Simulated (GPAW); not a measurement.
# TiC: what the settings do to the optical spectrum, part 2 of 2

Aim: to see which settings the spectrum of TiC depends on, and what each costs. The cell comes from an older database entry, whose edges can differ from later determinations, mostly by under a per cent.

GPAW 26.7.0; DFT, LDA, plane-wave PAW (GPAW data sets), scalar-relativistic, RPA, optical limit.

So far. Step 7 (Carrier damping, 0.01 eV): The conductivity's main peak above 1 eV stays at 6.87 eV, at about the same cost with the bands' step included (this step alone took 29 s, against 30 s). Step 7 (Carrier damping, 0.01 eV): The Im ε (base run) has a distinct peak at 6.87 eV. 

The database entry behind the starting cell differs from later determinations by our own check (0.1 to 0.3 % short, probably kX units), so it need not match the best structure at ambient conditions.

**8. Coarser mesh, 16×16×16**

A change of the response mesh tests the sum over the zone.

This step: DFT, LDA, plane-wave PAW (GPAW data sets), scalar-relativistic, bands at fixed density (GPAW 26.7.0).

Contents of nscf.py:

```python
from ase.dft.bandgap import bandgap
from gpaw import GPAW, FermiDirac

calc = GPAW('gs.gpw').fixed_density(kpts={'size': (16, 16, 16), 'gamma': True}, nbands=27, convergence={'bands': 21},
                                    occupations=FermiDirac(0.05), txt='nscf.txt')
print('gap (eV)', bandgap(calc, output=None)[0])
print('direct gap (eV)', bandgap(calc, direct=True, output=None)[0])
print('top band over the Fermi level (eV)', min(calc.get_eigenvalues(kpt=k)[20] for k in range(len(calc.get_ibz_k_points()))) - calc.get_fermi_level())
calc.write('full.gpw', mode='all')
```

Command:

```bash
OMP_NUM_THREADS=1 python nscf.py
```

Numbers of over 12 decimals in the logs are rounded to 6 here.

Log:

```text
Diagonalizing LCAO Hamiltonian
Converting LCAO to pw mode
convergence criteria:
- Maximum integral of absolute [eigenst]ate change: 4e-08 eV^2 / valence electron
maximum number of iterations: 150

SCF iterations
|iter     |      energy | eigst |  dens |
|iter:   1||             | +2.16 |       |
|iter:   2||             | +0.33 |       |
|iter:   3||             | -1.48 |       |
|iter:   4||             | -3.26 |       |
|iter:   5||             | -5.02 |       |
|iter:   6||             | -6.74 |       |
|iter:   7||             | -7.81c|       |
SCF steps: 7
  __  _  _
 | _ |_)|_||  |
 |__||  | ||/\| - 26.7.0

Versions:
  Python: 3.12.14
  ASE:    3.29.0
  Numpy:  2.5.5
  Scipy:  1.18.1
  Libxc:  7.0.0

Input parameters:
  mode=PW(ecut=500.0),
  convergence={'bands': 21},
  gpts=array([16, 16, 16]),
  kpts=MonkhorstPack(size=(16, 16, 16), gamma=True),
  maxiter=150,
  nbands=27,
  occupations=Occupations(name='fermi-dirac', width=0.05, fixmagmom=False),
  parallel={},
  xc=XC(name='LDA')

--- standard output ---
gap (eV) 0.0
direct gap (eV) 0.0
top band over the Fermi level (eV) 27.198296
```

Run time: 38 s. Hardware: 1 thread of Arm Neoverse N1, shared host; peak memory 0.18 GiB.

**9. Dielectric function on the coarser mesh, 16×16×16**

This step: DFT, LDA, plane-wave PAW (GPAW data sets), scalar-relativistic, RPA, optical limit (GPAW 26.7.0).

Contents of df.py:

```python
from gpaw.response.df import DielectricFunction

df = DielectricFunction('full.gpw', frequencies={'type': 'nonlinear', 'domega0': 0.03, 'omega2': 8},
                        ecut=50,
                        eta=0.15,
                        nbands=21,
                        rate=0.1,
                        txt='df.txt')
for direction in ['x']:
    df.get_dielectric_function(xc='RPA', direction=direction, filename=f'df_{direction}.csv')
```

Command:

```bash
OMP_NUM_THREADS=1 python df.py
```

Log:

```text
Using integrator: PointIntegrator
NonLinearFrequencyDescriptor(from 0.000 to 89.005 eV, 530 points)
Nonperiodic BCs:  [False False False]
Using integrator: PointIntegrator
NonLinearFrequencyDescriptor(from 0.000 to 89.005 eV, 530 points)
Nonperiodic BCs:  [False False False]
Using integrator: PointIntegrator

Calculating chi0 body with:
    Ground state adapter containing:
    Number of spins: 1
    Number of kpoints: 4096
    Number of irreducible kpoints: 145
    Number of completely occupied states: 5
    Number of partially occupied states: 9

[...]
Integral kind: spectral function wings

Calculating drude chi0 with:
    Number of frequency points:530
    Plasma frequency decay rate: 0.1 eV

    Ground state adapter containing:
    Number of spins: 1
    Number of kpoints: 4096
    Number of irreducible kpoints: 145
    Number of completely occupied states: 5
    Number of partially occupied states: 9

Symmetries of q_c:
    Direct symmetries (Uq -> q): 48
    Indirect symmetries (TUq -> q): 0
In total 48 allowed symmetries.

145 groups of equivalent kpoints. 96.4599609375% reduction.

Integral kind: intraband
Plasma frequency:
[[3.48+0.j 0.  +0.j 0.  +0.j]
 [0.  -0.j 3.48+0.j 0.  +0.j]
 [0.  +0.j 0.  +0.j 3.48+0.j]]
```

Run time: 12 s. Hardware: 1 thread; peak memory 0.22 GiB.

The sum runs over mesh points 0.16 Å⁻¹ apart with no interpolation, so peaks are partly noise of the mesh, and the Drude plasma energy, a sum over the Fermi surface, isn't converged.

The runs together. The Im ε by photon energy; read off at these points:

```
photon energy (eV)  base run  dielectric function on the coarser mesh, 16×16×16
               1.0      25.7                                               22.3
               2.0      16.2                                               15.6
               2.7      16.2                                               17.4
               3.0      14.5                                               13.1
               4.0      11.5                                               11.2
               5.0      11.8                                               11.5
               6.0      7.63                                               7.55
               6.9      9.33                                               8.41
               7.0      8.59                                               7.50
               8.0      4.54                                               4.22
               9.0      4.45                                               4.59
              10.0      2.66                                               2.52
              11.0      1.27                                               1.26
              12.0      1.53                                               1.51
              13.0      2.54                                               2.64
              14.0      2.28                                               2.23
              15.0      1.56                                               1.46
              16.0      1.48                                               1.46
              17.0      1.31                                               1.32
              18.0      1.13                                               1.18
              19.0      1.41                                               1.43
              20.0      1.15                                               1.19
              21.0     0.916                                              0.882
              22.0     0.483                                              0.444
              23.0     0.526                                              0.510
              24.0     0.428                                              0.433
              25.0     0.433                                              0.441
              26.0     0.272                                              0.280
              27.0     0.250                                              0.253
```

**10. Outcome**

- main peak of the optical conductivity above 1 eV, first axis: 6.87 eV

The conductivity's main peak above 1 eV changes by under 1 % in “fewer bands”, “ALDA kernel” and “carrier damping, 0.01 eV”. The carriers' damping of 0.1 eV is typed, not computed; it shapes the response at the lowest energies. The sum runs over mesh points, so small or evenly spaced maxima can still be ripples of the mesh. The curves end at 27 eV, about where the summed bands run out. In this version of GPAW the matrix elements of the optical limit are incomplete, which can lower ε − 1 by up to a tenth where first-row anions or d states rule, and shift it by more in d metals. GPAW's carrier term has the form −ωp²/(ω + i·rate)², which damps like twice the rate and fails at low energy, so the curves leave the lowest energies out.

[Machine, clock and banner lines and Python warnings are left out of the logs.]

[Logs are printed without paths, hosts, clocks, repeated set-up lines and the standing remarks that a program may print on its own settings, such as how far it seeks lower states.]

[Hosts, paths, dates, database ids (printed as entryN), source tags and the programs' standing remarks are cut or masked in the printed files.]
